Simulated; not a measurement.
**The complex V_S-Al_Cd in CdS (F-43m) at charge +1**

How does the lattice of CdS (F-43m) respond to V_S-Al_Cd at charge +1, and which states lie at the filling edge? The model is a cell of 54 host atoms with 1 site emptied and Al put on another atom's site.

Main program and level: unnamed code; plane-wave PAW DFT, r2SCAN; relaxation and single points of a defect supercell at fixed charge in a uniform background.

## 1. The structure

The cell holds 53 atoms: 26 Cd, 26 S and 1 Al. Cell: a = 12.471 Å, b = 12.471 Å, c = 12.471 Å, α = 60.0°, β = 60.0°, γ = 60.0°. It derives from CdS (space group F-43m). Nearest the centre at fractional (0.292, 0.625, 0.625): Al34 at 1.27 Å, Cd28 at 3.20 Å, Cd16 at 3.20 Å, Cd32 at 3.20 Å, S15 at 3.20 Å, S11 at 3.20 Å, S27 at 3.20 Å, S21 at 4.35 Å. The cell carries charge +1.

Known beforehand: the electronic dielectric constant, 6.49, and the static one, 10.34, computed on the host (DFPT, PBEsol, on the r2SCAN cell), and a cell off the functional's own equilibrium shifts the ionic part.

The cell's shortest repeat is 12.5 Å.

## 2. Relaxing the atoms, r2SCAN

Each atom starts 0.05 Å or so off its site in a random direction: a symmetric start keeps its symmetry, and would miss off-centre moves and Jahn–Teller distortions. Forces are taken at one point at (¼, ¼, ¼). The cell holds 1 electron fewer than the neutral one, with a uniform background that keeps it neutral on the whole.

qp1.relax/input.yaml reads:

```yaml
crystal:
  lattice:
    - [0.0, 8.81802968, 8.81802968]
    - [8.81802968, 0.0, 8.81802968]
    - [8.81802968, 8.81802968, 0.0]
  atoms:
    - { symbol: Cd, position: [0.0, 0.0, 0.0] }
    - { symbol: S, position: [0.25, 0.25, 0.25] }
    - { symbol: Cd, position: [0.0, 0.0, 0.33333333] }
    - { symbol: S, position: [0.25, 0.25, 0.58333333] }
    - { symbol: Cd, position: [0.0, 0.0, 0.66666667] }
    - { symbol: S, position: [0.25, 0.25, 0.91666667] }
    - { symbol: Cd, position: [0.0, 0.33333333, 0.0] }
    - { symbol: S, position: [0.25, 0.58333333, 0.25] }
    - { symbol: Cd, position: [0.0, 0.33333333, 0.33333333] }
    - { symbol: Cd, position: [0.0, 0.33333333, 0.66666667] }
    - { symbol: S, position: [0.25, 0.58333333, 0.91666667] }
    - { symbol: Cd, position: [0.0, 0.66666667, 0.0] }
    - { symbol: S, position: [0.25, 0.91666667, 0.25] }
    - { symbol: Cd, position: [0.0, 0.66666667, 0.33333333] }
    - { symbol: S, position: [0.25, 0.91666667, 0.58333333] }
    - { symbol: Cd, position: [0.0, 0.66666667, 0.66666667] }
    - { symbol: S, position: [0.25, 0.91666667, 0.91666667] }
    - { symbol: Cd, position: [0.33333333, 0.0, 0.0] }
    - { symbol: S, position: [0.58333333, 0.25, 0.25] }
    - { symbol: Cd, position: [0.33333333, 0.0, 0.33333333] }
    - { symbol: S, position: [0.58333333, 0.25, 0.58333333] }
    - { symbol: Cd, position: [0.33333333, 0.0, 0.66666667] }
    - { symbol: S, position: [0.58333333, 0.25, 0.91666667] }
    - { symbol: Cd, position: [0.33333333, 0.33333333, 0.0] }
    - { symbol: S, position: [0.58333333, 0.58333333, 0.25] }
    - { symbol: Cd, position: [0.33333333, 0.33333333, 0.33333333] }
    - { symbol: S, position: [0.58333333, 0.58333333, 0.58333333] }
    - { symbol: Cd, position: [0.33333333, 0.33333333, 0.66666667] }
    - { symbol: S, position: [0.58333333, 0.58333333, 0.91666667] }
    - { symbol: Cd, position: [0.33333333, 0.66666667, 0.0] }
    - { symbol: S, position: [0.58333333, 0.91666667, 0.25] }
    - { symbol: Cd, position: [0.33333333, 0.66666667, 0.33333333] }
    - { symbol: S, position: [0.58333333, 0.91666667, 0.58333333] }
    - { symbol: Al, position: [0.33333333, 0.66666667, 0.66666667] }
    - { symbol: S, position: [0.58333333, 0.91666667, 0.91666667] }
    - { symbol: Cd, position: [0.66666667, 0.0, 0.0] }
    - { symbol: S, position: [0.91666667, 0.25, 0.25] }
    - { symbol: Cd, position: [0.66666667, 0.0, 0.33333333] }
    - { symbol: S, position: [0.91666667, 0.25, 0.58333333] }
    - { symbol: Cd, position: [0.66666667, 0.0, 0.66666667] }
    - { symbol: S, position: [0.91666667, 0.25, 0.91666667] }
    - { symbol: Cd, position: [0.66666667, 0.33333333, 0.0] }
    - { symbol: S, position: [0.91666667, 0.58333333, 0.25] }
    - { symbol: Cd, position: [0.66666667, 0.33333333, 0.33333333] }
    - { symbol: S, position: [0.91666667, 0.58333333, 0.58333333] }
    - { symbol: Cd, position: [0.66666667, 0.33333333, 0.66666667] }
    - { symbol: S, position: [0.91666667, 0.58333333, 0.91666667] }
    - { symbol: Cd, position: [0.66666667, 0.66666667, 0.0] }
    - { symbol: S, position: [0.91666667, 0.91666667, 0.25] }
    - { symbol: Cd, position: [0.66666667, 0.66666667, 0.33333333] }
    - { symbol: S, position: [0.91666667, 0.91666667, 0.58333333] }
    - { symbol: Cd, position: [0.66666667, 0.66666667, 0.66666667] }
    - { symbol: S, position: [0.91666667, 0.91666667, 0.91666667] }
  host:
    repeats: [3, 3, 3]
    atoms:
      - { symbol: Cd, position: [0.0, 0.0, 0.0] }
      - { symbol: S, position: [0.75, 0.75, 0.75] }
total_charge: 1
basis:
  ecutwfc: 500
  xc_grid: 2
hamiltonian:
  xc: r2scan
  pseudopotentials: { kind: paw, paw: { folder: soft_1 } }
kpoints:
  mp_grid: { grid: [1, 1, 1], shift: [0.25, 0.25, 0.25] }
scf:
  occupations: { method: fixed }
  max_iter: 100
output:
  forces: true
  charged_corrections:
    epsilon: 6.49
    static_epsilon: 10.34
    defect_position: [0.291667, 0.625, 0.625]
relax:
  f_tol: 0.02
  max_steps: 80
  random_displacement: { amplitude: 0.05, seed: 8423 }
checkpoint:
  write: "../qp1.relax.run"
  compress: false
  write_wavefunctions: true
  write_every: 100000
```

Launch:

```
$ dft run input.yaml --threads 32 --pin off --max-ram 56524MiB --backend cuda --events-out ev --progress --plain --runs-dir out --max-vram 78GiB
```

The log of the run:

```text
[... repeated set-up lines and file paths are left out, and long positions are rounded to six places ...]
Engine: dft, aarch64-unknown-linux-gnu
[...]
Pseudopotential: Cd, paw, valence charge 20, recommended cutoff 500 eV (meta_gga), soft_1/Cd.paw
Pseudopotential: S, paw, valence charge 6, recommended cutoff 500 eV (meta_gga), soft_1/S.paw
Pseudopotential: Al, paw, valence charge 3, recommended cutoff 500 eV (meta_gga), soft_1/Al.paw
Functional definition: r2SCAN
[...]
Crystal: 53 atoms, lattice volume = 1371.338 Å³
Basis set: ecut = 500 eV, 34717 PW (Γ), exchange–correlation on 192×192×192 points (8 copies of the dense FFT grid, shifted against one another)
Bands: 407, of which v1, the nominal top of the filled ones, is band 339 counted from 1 (338 counted from 0)
[...]
k-points: 1
[...]
SCF 1 converged in 8 iterations: F = -239111.236557 eV  dr2 = 1.52e-6
[...]
relax step   1: F+E_penalty+E_count = -239111.23655695 eV  Δ(F+E_penalty+E_count) = +0.000e0 eV  max|allowed force component| = 1.399e0 eV/Å  Δτ_max = 0.0000 Å  (8 SCF iters, dr2 threshold 1.00e-5 eV, [...]
[... the SCF cycles and remarks between the steps are left out from here to the last step ...]
relax step   9: F+E_penalty+E_count = -239112.76918122 eV  Δ(F+E_penalty+E_count) = -1.297e-2 eV  max|allowed force component| = 3.241e-2 eV/Å  Δτ_max = 0.0574 Å  (7 SCF iters, dr2 threshold 9.89e-7 e [...]
relax step  10: F+E_penalty+E_count = -239112.77069746 eV  Δ(F+E_penalty+E_count) = -1.516e-3 eV  max|allowed force component| = 3.085e-2 eV/Å  Δτ_max = 0.0148 Å  (7 SCF iters, accepted)
[...]
relax step  11: F+E_penalty+E_count = -239112.77138516 eV  Δ(F+E_penalty+E_count) = -6.877e-4 eV  max|allowed force component| = 8.062e-3 eV/Å  Δτ_max = 0.0086 Å  (6 SCF iters, accepted)
[...]
SCF converged after 2 iterations
[...]
--- Relaxed structure (11 steps of the walk, 11 accepted, 0 SCFs on fresh bases) ---
[...]
```

Run time: 12 s. Hardware: 1 × NVIDIA GB200 with 32 threads of Arm Neoverse V2, shared host; peak memory 2.3 GiB; 37 s of CPU time.

Step by step:

```csv
step,energy less that of the first step (eV),largest force component (eV/Å)
1,0.0000,1.3991
2,-0.9618,0.4503
3,-1.0968,0.1437
4,-1.1428,0.1714
5,-1.2630,0.2334
6,-1.3730,0.2265
7,-1.4638,0.1478
8,-1.5197,0.0682
9,-1.5326,0.0324
10,-1.5341,0.0308
11,-1.5348,0.0081
```

The atoms that moved most (Å, from the sites as typed, ahead of the random displacement, the mean shift of all atoms taken out):

```csv
atom,dx,dy,dz,length
Al34,0.394,0.395,0.394,0.683
Cd16,-0.426,0.229,0.230,0.536
Cd32,0.230,0.229,-0.427,0.536
Cd28,0.229,-0.426,0.228,0.535
S15,-0.076,0.168,-0.076,0.200
S11,-0.075,-0.075,0.168,0.199
S27,0.168,-0.075,-0.075,0.198
S25,0.089,-0.071,-0.128,0.172
```

The largest force component ends at 0.0081 eV/Å, within the tolerance of 0.02 eV/Å. The energy fell by 1.53 eV, counted from the randomly displaced start.

The atoms nearest to the centre after the run:

```csv
atom,distance (Å)
Al34,1.953
Cd16,2.808
Cd28,2.814
Cd32,2.816
S11,3.058
S15,3.061
S27,3.067
S47,4.216
S51,4.219
S6,4.219
S13,4.225
S21,4.225
S25,4.227
```

## 3. Levels and charges at this geometry

Defect states can disperse in a cell of this size, so the energy is taken again at a 2×2×2 shifted mesh, on the relaxed structure. This run also reports how far each state near the gap is spread.

The sampling is now a 2×2×2 shifted mesh.

qp1.point/input.yaml reads:

```yaml
crystal:
  checkpoint: "../qp1.relax.run"
  host: checkpoint
total_charge: 1
basis:
  ecutwfc: 500
  xc_grid: 2
hamiltonian:
  xc: r2scan
  pseudopotentials: { kind: paw, paw: { folder: soft_1 } }
kpoints:
  mp_grid: { grid: [2, 2, 2], shift: [0.5, 0.5, 0.5] }
scf:
  occupations: { method: fermi_dirac, width: 0.01 }
  max_iter: 100
output:
  forces: true
  eigenvalues: true
  charged_corrections:
    epsilon: 6.49
    static_epsilon: 10.34
    defect_position: [0.291667, 0.625, 0.625]
  eigenstates: { localisation: true }
  populations: true
checkpoint:
  read: "../qp1.relax.run"
  write: "../qp1.point.run"
  compress: false
  write_wavefunctions: false
  write_every: 100000
```

The log of the run:

```text
crystal.checkpoint: the structure is that of <dir>, a `relax` run, at its step 11: its result, under r2scan at a charge of 1 e; 53 atoms read, 0 with a starting moment; crystal.structure_sha256 for th [...]
[...]
Crystal: 53 atoms, lattice volume = 1371.338 Å³
Basis set: ecut = 500 eV, 34717 PW (Γ), exchange–correlation on 192×192×192 points (8 copies of the dense FFT grid, shifted against one another)
[...]
SCF iter   2: F=—  HF=-239113.973680 eV  |F-HF|=—  |Δ(HF+E_count)|=   1.53e-2  Δρ=7.43e-4  dr2=1.02e-2  dr2_τ=2.09e-4  ethr=6.68e-6  ⟨swp⟩=3.0  Hψ=2018  notcnv=0  defer=192
[...]
SCF iter   4: F=—  HF=-239113.970607 eV  |F-HF|=—  |Δ(HF+E_count)|=   6.00e-3  Δρ=3.94e-5  dr2=3.63e-5  dr2_τ=2.91e-6  ethr=7.68e-8  ⟨swp⟩=2.0  Hψ=2001  notcnv=0  defer=190
SCF iter   5: F=—  HF=-239113.987391 eV  |F-HF|=—  |Δ(HF+E_count)|=   1.68e-2  Δρ=1.79e-5  dr2=4.64e-6  dr2_τ=1.36e-7  ethr=5.35e-9  ⟨swp⟩=2.0  Hψ=2502  notcnv=0  defer=190
[...]
SCF 1 converged in 7 iterations: F = -239113.987392 eV  dr2 = 6.08e-8
[...]
SCF converged after 7 iterations
[...]
--- Löwdin populations: 53 sites ---
[...]
spilling = 0.007259 (of n_electrons = 678.000000)
[...]
```

It took 4.8 s on 1 × NVIDIA GB200 with 32 threads; peak memory 2.7 GiB; 42 s of CPU time.

Under r2SCAN at a 2×2×2 shifted mesh the largest force component on this structure is 0.08 eV/Å.

From eigenstates.tsv, first k-point; energies on the run's zero. The participation number counts the atoms that a state is spread over, of 53; bands count from 0.

```csv
spin,band,energy (eV),occupation,participation,largest share on,share
both,333,5.579,2.00,23.2,S47,0.07
both,334,5.624,2.00,27.7,S25,0.06
both,335,5.624,2.00,27.7,S6,0.08
both,336,5.936,2.00,14.7,Cd16,0.13
both,337,5.941,2.00,26.6,S49,0.07
both,338,5.942,2.00,26.6,S19,0.08
both,339,8.105,0.00,45.0,Al34,0.05
both,340,8.889,0.00,12.0,Al34,0.25
both,341,9.135,0.00,10.6,Cd28,0.23
both,342,9.136,0.00,10.7,Cd16,0.21
both,343,9.192,0.00,28.7,Al34,0.13
```

Under r2SCAN at the first k-point of a 2×2×2 shifted mesh, the highest filled state is spread over 27 of 53 atoms, and the lowest empty one, 2.16 eV above it, is spread over 45 of 53 atoms.

From the caveats of place-levels on the r2SCAN run of this state at a 2×2×2 shifted mesh, each cut to its opening words:

- charge +1: it parts from the run at its places by a charge that spreads by about 2.6 Å along one vector (1.8 Å or more is wide), by its potential at epsilon 6.49, taken [...]
- charge +1: the far atoms show a dipole or second moment of the defect's charge, for which the correction takes or leaves out 0.074 eV: further moments aren't read, and [...]
- charge +1: its displacements don't fall off away from the defect: farther atoms stand 0.053 Å off the host's places

## 4. Results

* charge: +1
* total moment: none, the run has no spin polarisation
* energy gained in the first finished relaxation of this state as set up: 1.53 eV, from the randomly displaced start
* largest displacement from the ideal sites: 0.68 Å
* atoms nearest to the centre: Al 1.95, Cd 2.81, Cd 2.81, Cd 2.82, S 3.06, S 3.06, S 3.07 Å
* highest filled state at the first k-point: spread over 27 of 53 atoms
* lowest empty state at the first k-point: 2.16 eV above it, spread over 45 of 53 atoms

At charge +1 the cell relaxes by 1.53 eV from its start (a figure that depends in part on that start) in its first finished relaxation; after the last one (r2SCAN) atoms stand up to 0.68 Å from the ideal sites; at the first k-point the highest filled state is spread over 27 of 53 atoms and the lowest empty one lies 2.16 eV above it. place-levels (r2SCAN) holds charge +1 at 0 μB (lowest) and 2 μB (1.50 eV over the lowest), and puts (+2/+1) at 0.55 eV (no change of the lowest state) and (+1/0) at 1.75 eV (no change of the lowest state) above the valence top, with a gap of 1.54 eV. The energy fell by 1.535 eV from the randomly displaced start; against the sites as typed, Al34 ends farthest off, by 0.68 Å, once the mean shift is taken out. Against a neutral run at the same places, place-levels reads the difference in charge as wide (2.60 Å where it is widest against the cell, wide from 1.76 Å); the carrier so read can be that of either run. What this leaves open: r2SCAN makes the gap too small and tends to spread out bound carriers; spin–orbit coupling, which can matter with heavy atoms, is left out.

[Logs are printed without paths, hosts, clocks, repeated set-up lines and the standing remarks that a program may print on its own settings, such as how far it seeks lower states.]

[Hosts, paths, dates, database ids (printed as entryN), source tags and the programs' standing remarks are cut or masked in the printed files.]

[A defect's name tells the site on which it was built; relaxed atoms can leave that site.]

[For some hosts the program warned that the k-mesh of the response run may be too coarse for force constants and the static dielectric constant; such warnings are not shown here.]
